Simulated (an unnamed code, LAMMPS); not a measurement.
**Molecular dynamics of glassy 75SiO2-6MgO-12SrO-6Li2O (mol %) (135 atoms)**

How do the atoms of glassy 75SiO2-6MgO-12SrO-6Li2O (mol %) (135 atoms) move, and what local order do they keep?

Main program and level: unnamed code; Kohn-Sham DFT, PBEsol, PAW (set soft_2), plane waves.

Report form: the programs' logs are mostly left out.

### Step 1. Set-up

The cell holds 135 atoms: 36 Si, 3 Mg, 6 Sr, 6 Li and 84 O. Cell: a = 12.212 Å, b = 12.212 Å, c = 12.212 Å, α = 90.0°, β = 90.0°, γ = 90.0°. 135 atoms (36 Si, 3 Mg, 6 Sr, 6 Li, 84 O) placed at random at 2.58 g/cm³, melted at 4000 K for 10 ps at fixed volume with the Morse and Coulomb pair potential with partial charges (Pedone, Malavasi, Menziani, Cormack and Segre, J. Phys. Chem. B 110, 11780 (2006)). Quenched from 4000 K to 300 K at 50 K/ps and fixed volume, held 10 ps at zero pressure.

Before any run, some limits are plain. The quench rate of 50 K/ps far exceeds what a furnace or splat quench reaches, so expect more defects and frozen-in strain than in a real sample. The starting topology of bonds comes from the classical model, and needn't be the one that DFT or experiment would give. The Brillouin zone is sampled at Γ only, in a cell whose shortest periodic width is 12 Å.

### Step 2. Making the structure

A classical potential makes the cell.

This step: classical MD, Morse and Coulomb pair potential with partial charges (Pedone, Malavasi, Menziani, Cormack and Segre, J. Phys. Chem. B 110, 11780 (2006)) (LAMMPS 22 Jul 2025 - Update 4).

Contents of in.lmp:

```
# melt-quench of Si36Mg3Sr6Li6O84
units metal
atom_style charge
boundary p p p
region box block 0 12.4409 0 12.4409 0 12.4409
create_box 5 box
mass 1 28.0850   # Si
mass 2 24.3050   # Mg
mass 3 87.6200   # Sr
mass 4 6.9400   # Li
mass 5 15.9990   # O
create_atoms 1 random 36 21230 NULL overlap 1.5 maxtry 2000
create_atoms 2 random 3 21237 NULL overlap 1.5 maxtry 2000
create_atoms 3 random 6 21244 NULL overlap 1.5 maxtry 2000
create_atoms 4 random 6 21251 NULL overlap 1.5 maxtry 2000
create_atoms 5 random 84 21258 NULL overlap 1.5 maxtry 2000
pair_style hybrid/overlay pedone 5.5 coul/long 8.0
pair_coeff * * coul/long
pair_coeff 1 5 pedone 0.340554 2.006700 2.100000 1   # Si-O
pair_coeff 2 5 pedone 0.038908 2.281000 2.586153 5   # Mg-O
pair_coeff 3 5 pedone 0.019623 1.886000 3.328330 3   # Sr-O
pair_coeff 4 5 pedone 0.001114 3.429506 2.681360 1   # Li-O
pair_coeff 5 5 pedone 0.042395 1.379316 3.618701 22   # O-O
set type 1 charge 2.4
set type 2 charge 1.2
set type 3 charge 1.2
set type 4 charge 0.6
set type 5 charge -1.2
kspace_style pppm 1.0e-4
neigh_modify delay 0 every 1 check yes
thermo_style custom step time temp pe press density
thermo_modify norm yes
timestep 0.002
thermo 100
# [... 15 lines left out ...]
fix md all nvt temp 4000 300 0.2
run 37000 post no
unfix md
thermo 1666
fix md all npt temp 300 300 0.2 iso 0 0 2
run 5000 post no
unfix md
write_dump all custom glass.dump id type xs ys zs modify sort id
```

Launch:

```
$ lmp -in in.lmp -log none -nocite
```

### Step 3. Single point at the start

A single point comes first, to see the forces before anything moves.

Contents of input.yaml:

```yaml
crystal:
  lattice:
    - [12.21205, 0.0, 0.0]
    - [0.0, 12.21205, 0.0]
    - [0.0, 0.0, 12.21205]
  atoms:
    - { symbol: Si, position: [0.35446, 0.52592, 0.73302] }
    - { symbol: Si, position: [0.60801, 0.27835, 0.09948] }
    - { symbol: Si, position: [0.31073, 0.76509, 0.81055] }
    - { symbol: Si, position: [0.01104, 0.75862, 0.25191] }
    - { symbol: Si, position: [0.42774, 0.87651, 0.00341] }
    - { symbol: Si, position: [0.44295, 0.24214, 0.64691] }
    - { symbol: Si, position: [0.84035, 0.16383, 0.08158] }
    - { symbol: Si, position: [0.4351, 0.34962, 0.26351] }
    - { symbol: Si, position: [0.49298, 0.05519, 0.51821] }
    - { symbol: Si, position: [0.01675, 0.57251, 0.58607] }
    - { symbol: Si, position: [0.21616, 0.33965, 0.85454] }
    - { symbol: Si, position: [0.92725, 0.10182, 0.85136] }
    - { symbol: Si, position: [0.68583, 0.52163, 0.15703] }
    - { symbol: Si, position: [0.60889, 0.56805, 0.76136] }
    - { symbol: Si, position: [0.13232, 0.89698, 0.66515] }
    - { symbol: Si, position: [0.60973, 0.23527, 0.83993] }
    - { symbol: Si, position: [0.36703, 0.57805, 0.15507] }
    - { symbol: Si, position: [0.12622, 0.03877, 0.23255] }
    - { symbol: Si, position: [0.30602, 0.57235, 0.4834] }
    - { symbol: Si, position: [0.87694, 0.91568, 0.68454] }
    - { symbol: Si, position: [0.54586, 0.65171, 0.99517] }
    - { symbol: Si, position: [0.00869, 0.29311, 0.704] }
    - { symbol: Si, position: [0.94168, 0.5218, 0.19958] }
    - { symbol: Si, position: [0.11945, 0.99097, 0.97587] }
    - { symbol: Si, position: [0.63458, 0.99346, 0.32781] }
    - { symbol: Si, position: [0.18558, 0.28472, 0.26867] }
    - { symbol: Si, position: [0.61375, 0.96117, 0.85548] }
    - { symbol: Si, position: [0.98866, 0.36612, 0.40849] }
    - { symbol: Si, position: [0.87743, 0.98758, 0.2664] }
    - { symbol: Si, position: [0.78466, 0.69683, 0.6285] }
    - { symbol: Si, position: [0.50992, 0.42157, 0.48271] }
    - { symbol: Si, position: [0.02625, 0.75743, 0.99746] }
    [... 97 atom lines left out ...]
    - { symbol: O, position: [0.6939, 0.91132, 0.93564] }
    - { symbol: O, position: [0.96103, 0.64454, 0.2545] }
    - { symbol: O, position: [0.04206, 0.07989, 0.9119] }
    - { symbol: O, position: [0.62309, 0.43695, 0.53719] }
    - { symbol: O, position: [0.64789, 0.40182, 0.1215] }
    - { symbol: O, position: [0.31185, 0.55555, 0.61574] }
kpoints:
  mp_grid: { grid: [1, 1, 1] }
hamiltonian:
  xc: pbesol
scf:
  occupations: { method: fixed }
output:
  forces: true
  stress: true
```

Launch:

```
$ dft run input.yaml --threads 4 --pin off --max-ram 8192MiB --backend cpu --events-out ev --progress --plain --runs-dir out
```

The job ended after 31 s (4 threads of Arm Neoverse V1, shared host; peak memory 2.6 GiB).

The run gave:

| Property | Result |
| --- | --- |
| free energy | -97537.3440 eV |
| free energy per atom | -722.4988 eV/atom |
| SCF cycles | 10 |
| pressure | 1.508 GPa |
| r.m.s. force component | 1.41 eV/Å |
| longest force | 5.602 eV/Å |
| Fermi energy | 4.363 eV |

The r.m.s. force component of 1.4 eV/Å and the pressure of 1.5 GPa set the starting point.

Neighbours are counted within 2.12 Å (O-Si), 2.58 Å (O-Li), 3.12 Å (O-Sr), 2.42 Å (O-Mg).

Length of the force by element and coordination:

```
element  coordination  atoms  mean length of the force (eV/Å)  spread  least   most
     Li           all      6                            0.703   0.267  0.446   1.22
     Li             3      3                            0.614   0.180  0.446  0.864
     Li             4      3                            0.792   0.306  0.500   1.22
     Mg           all      3                             1.44   0.267   1.15   1.80
      O           all     84                             1.98    1.20  0.412   5.28
      O             2     46                             1.63    1.04  0.412   4.94
      O             3     35                             2.46    1.27  0.717   5.28
      O             4      3                             1.61   0.299   1.32   2.02
     Si           all     36                             2.82    1.25  0.957   5.60
     Sr           all      6                            0.880   0.203  0.648   1.23
     Sr             3      1                            0.760       0  0.760  0.760
     Sr             5      2                            0.743  0.0949  0.648  0.838
     Sr             6      2                             1.15  0.0882   1.06   1.23
     Sr             7      1                            0.743       0  0.743  0.743
```

### Step 4. Dynamics started at 400 K

A Nosé–Hoover thermostat steers the temperature while disturbing the dynamics little. The time step is 1.0 fs.

input.yaml, as its differences from that of step 3:

```diff
@@ -16 +16,8 @@
   stress: true
+md:
+  timestep: 1.0
+  n_steps: 136
+  ensemble: nvt_nose_hoover
+  temperature: 400
+  initial_velocities: maxwell_boltzmann
+  seed: 7408
```

Elapsed: 39 min, on 4 threads; peak memory 2.8 GiB.

The program notes that the SCF threshold is loose for the stress and it switched symmetry off.

Rows from the run:

```
time (fs)  T (K)  potential (meV/atom)  conserved (meV/atom)
      0.0    400                   0.0                  0.00
      9.0    582                 -23.6                 -0.16
     18.0    499                 -13.4                 -0.07
     27.0    500                 -14.3                 -0.13
     36.0    493                 -14.3                 -0.10
     45.0    516                 -18.6                 -0.08
     54.0    566                 -26.6                 -0.13
     63.0    479                 -17.2                 -0.10
     73.0    493                 -20.9                 -0.15
     82.0    504                 -23.7                 -0.10
     91.0    537                 -29.6                 -0.15
    100.0    442                 -18.5                 -0.10
    109.0    500                 -27.2                 -0.13
    118.0    525                 -31.4                 -0.12
    127.0    540                 -34.8                 -0.16
    136.0    490                 -29.7                 -0.12
```

Mean square displacement from the first frame to the last: Si 0.049 Å², Mg 0.17 Å², Sr 0.11 Å², Li 0.39 Å², O 0.13 Å².

Table of mean square displacement by time lag:

```
time lag (fs)  Li (Å²)  Mg (Å²)   O (Å²)  Si (Å²)  Sr (Å²)
          1.0   1.8e-4   5.0e-5   7.8e-5   4.8e-5   1.1e-5
          3.0  0.00162   4.5e-4   6.9e-4   4.3e-4   1.0e-4
          6.0  0.00645  0.00179  0.00270  0.00167   4.1e-4
          9.0   0.0144  0.00398  0.00578  0.00356   9.2e-4
         12.0   0.0251  0.00695  0.00963  0.00584  0.00162
         14.0   0.0337  0.00932   0.0124  0.00746  0.00219
         17.0   0.0483   0.0134   0.0168  0.00985  0.00320
         20.0   0.0648   0.0179   0.0212   0.0120  0.00438
         23.0   0.0825   0.0228   0.0255   0.0139  0.00573
         26.0    0.101   0.0280   0.0296   0.0154  0.00723
         28.0    0.114   0.0316   0.0323   0.0162  0.00832
         31.0    0.133   0.0369   0.0363   0.0173   0.0101
         34.0    0.151   0.0423   0.0403   0.0182   0.0119
         37.0    0.170   0.0476   0.0443   0.0190   0.0139
         40.0    0.187   0.0528   0.0483   0.0199   0.0160
         42.0    0.198   0.0561   0.0508   0.0205   0.0175
         45.0    0.215   0.0609   0.0544   0.0215   0.0198
         48.0    0.230   0.0654   0.0577   0.0225   0.0222
         51.0    0.244   0.0695   0.0606   0.0237   0.0247
         54.0    0.258   0.0733   0.0632   0.0249   0.0273
         56.0    0.266   0.0755   0.0648   0.0258   0.0291
         59.0    0.277   0.0785   0.0671   0.0271   0.0318
         62.0    0.287   0.0811   0.0695   0.0286   0.0347
         65.0    0.295   0.0833   0.0720   0.0300   0.0376
         68.0    0.302   0.0851   0.0748   0.0315   0.0406
```

Over the second half of 136 fs the temperature averages 503 K with swings of 32 K r.m.s. The conserved energy stays within 0.17 meV/atom, peak to peak. From first frame to last Li has the largest mean square displacement, 0.39 Å² at the end; the farthest move is 0.98 Å. The mean temperature of 503 K lies well off the 400 K of the input, so the thermostat hasn't yet brought the run to equilibrium. The run spans 0.14 ps, too short for its means to be equilibrium values.

### Step 5. Distances and neighbours late in the run

The g(r) is a mean over the second half; what follows it is taken at the last frame.

Bonds before and after, by the cutoffs listed below:

```
pair  bonds before  bonds after  mean before (Å)  mean after (Å)  spread before (Å)  spread after (Å)
O-Si           144          144            1.619           1.635              0.052             0.051
O-Sr            32           36            2.688           2.638              0.172             0.212
O-Mg            12           11            2.078           2.048              0.104             0.094
```

Density 2.73 g/cm³, 13.49 Å³ an atom.

Mean of 15 frames. Pair distribution functions g(r), in bins of 0.2 Å:

```
r (Å)  total   O-O  O-Si  O-Li  O-Sr  O-Mg  Si-Si
 1.50   1.01  0.00  3.04  0.00  0.00  0.00   0.00
 1.70   3.29  0.00  9.77  0.80  0.00  0.18   0.00
 1.90   0.23  0.00  0.02  2.24  0.00  3.49   0.00
 2.10   0.23  0.00  0.00  2.23  0.00  3.90   0.00
 2.30   0.17  0.02  0.00  1.44  1.26  0.40   0.00
 2.50   0.94  1.89  0.00  0.83  2.67  0.35   0.00
 2.70   1.73  3.88  0.04  0.97  1.79  0.45   0.01
 2.90   0.81  1.25  0.08  0.65  1.55  0.28   1.23
 3.10   0.86  0.67  0.26  0.80  0.29  0.55   4.23
 3.30   0.84  0.71  0.69  0.87  0.68  0.48   1.48
 3.50   0.87  0.75  1.15  0.77  0.71  1.01   0.00
 3.70   1.03  0.66  1.47  1.40  0.73  1.37   0.33
 3.90   1.09  0.66  1.64  1.09  1.00  1.40   0.63
 4.10   1.21  0.77  1.88  1.24  1.17  1.09   0.91
 4.30   1.12  0.71  1.64  1.15  0.85  1.30   1.00
 4.50   0.93  0.92  0.82  1.27  0.86  1.82   0.89
 4.70   0.99  1.25  0.62  0.83  1.53  1.05   1.27
 4.90   1.08  1.46  0.69  0.87  1.52  0.85   1.15
 5.10   1.12  1.46  0.77  0.75  1.29  0.51   1.42
 5.30   1.00  1.25  0.71  0.93  0.95  0.53   1.19
 5.50   0.91  0.95  0.92  1.14  0.86  0.89   0.74
 5.70   0.92  0.85  0.92  1.08  0.94  1.06   1.22
 5.90   0.94  0.80  1.07  0.87  0.82  1.31   0.83
```

Bonds by pair of elements; cutoffs follow the first minimum of g(r), held within bounds set by covalent radii, and pairs that aren't listed don't count as bonded:

```
pair A-B  cutoff (Å)  bonds  mean length (Å)  spread (Å)  shortest (Å)  B about A  A about B
    O-Si        2.12    144             1.64       0.051          1.50       1.71          4
    O-Li        2.52     22             2.13       0.228          1.79      0.262       3.67
    O-Sr        3.05     36             2.64       0.212          2.23      0.429          6
    O-Mg        2.42     11             2.05       0.094          1.92      0.131       3.67
```

The cutoff for O-Li falls short of the minimum of g(r), so counts run low and odd coordinations can be artefacts.

How many atoms have how many bonded neighbours:

```
element  mean   2   3   4  5  6  7
     Li  3.67   0   3   2  1  0  0
     Mg  3.67   0   1   2  0  0  0
      O  2.54  45  33   6  0  0  0
     Si     4   0   0  36  0  0  0
     Sr     6   0   0   0  2  2  2
```

Bond angles, per cent of each kind in bins of 5°:

```
angle (°)  O-Si-O  O-Sr-O  Si-O-Si  Si-O-Sr  O-Li-O
    50–55     0.0     6.5      0.0      0.0     0.0
    55–60     0.0     5.4      0.0      0.0     0.0
    60–65     0.0     1.1      0.0      0.0     0.0
    65–70     0.0     5.4      0.0      0.0     6.5
    70–75     0.0     5.4      0.0      0.0     0.0
    75–80     0.0     6.5      0.0      2.0     9.7
    80–85     0.0     6.5      0.0      4.0     9.7
    85–90     0.0     8.7      0.0      4.0     6.5
    90–95     1.8     3.3      0.0      8.0     9.7
   95–100     5.1     4.3      0.0     12.0     6.5
  100–105    19.0     4.3      0.0     10.0     3.2
  105–110    27.8     6.5      0.0      6.0     6.5
  110–115    27.3     6.5      1.7      6.0     3.2
  115–120    13.4     2.2      1.7      4.0     9.7
  120–125     4.2     1.1      1.7      8.0     6.5
  125–130     0.9     4.3      8.3      8.0     9.7
  130–135     0.5     7.6     11.7     12.0     3.2
  135–140     0.0     1.1     13.3      6.0     3.2
  140–145     0.0     3.3     18.3      0.0     3.2
  145–150     0.0     2.2     10.0      6.0     0.0
  150–155     0.0     0.0     11.7      2.0     0.0
  155–160     0.0     1.1      5.0      0.0     0.0
  160–165     0.0     3.3     10.0      2.0     3.2
  165–170     0.0     0.0      3.3      0.0     0.0
  170–175     0.0     1.1      3.3      0.0     0.0
  175–180     0.0     2.2      0.0      0.0     0.0
```

Bond angles (no mean is given where the spread exceeds 20°):

```
  angle  count  mean (°)  spread (°)
 O-Si-O    216       109         6.7
 O-Sr-O     92         -           -
Si-O-Si     60       145          13
Si-O-Sr     50         -           -
 O-Li-O     31         -           -
```

Oxygen atoms by the number of network formers (Si, P, Ge, B, Al, As, Ga) bound to them:

```
network formers bound to O  O atoms  per cent
                         0        0         0
                         1       24      28.6
                         2       60      71.4
```

Network units: each former by its oxygen neighbours and how many of them bridge to another former:

```
former  O neighbours  bridging O  atoms
    Si             4           2      2
    Si             4           3     20
    Si             4           4     14
```

Bond length by coordination (bonds to H left out):

```
element  coordination  atoms  mean bond length (Å)
     Li             3      3                  2.11
     Li             4      2                  2.13
     Li             5      1                  2.19
     Mg             3      1                  2.04
     Mg             4      2                  2.05
      O             2     45                  1.65
      O             3     33                  2.02
      O             4      6                  2.13
     Sr             5      2                  2.65
     Sr             6      2                  2.66
     Sr             7      2                  2.61
```

Rings of the network by King's shortest-path rule, up to 12 atoms, one path for each pair of neighbours; H, halogens, alkali and alkaline-earth atoms are left out, and the last column divides by all other atoms, bonded or not:

```
ring size (atoms)  rings  per network atom
                8      3             0.025
               10      8             0.067
               12      5             0.042
```

First main peaks of g(r), for some of the pairs, lie near 2.7 Å (O-O), 1.6 Å (O-Si), 2.0 Å (O-Li), 2.4 Å (O-Sr), 2.0 Å (O-Mg) and 3.1 Å (Si-Si). The O-Si-O angle averages 109° with a spread of 7°. 71 % of the oxygens bridge two formers (Si) and 29 % are non-bridging. The commonest Si unit has 4 oxygens, 3 of them shared with other formers (20 of 36 atoms). Rings of 10 atoms are the most common (50 % of those counted); sizes run from 8 to 12, where the search stops.

(Continued in part 2 of 2.)

[Logs are printed without paths, hosts, clocks, repeated set-up lines and the standing remarks that a program may print on its own settings, such as how far it seeks lower states.]

[Hosts, paths, dates, database ids (printed as entryN), source tags and the programs' standing remarks are cut or masked in the printed files.]
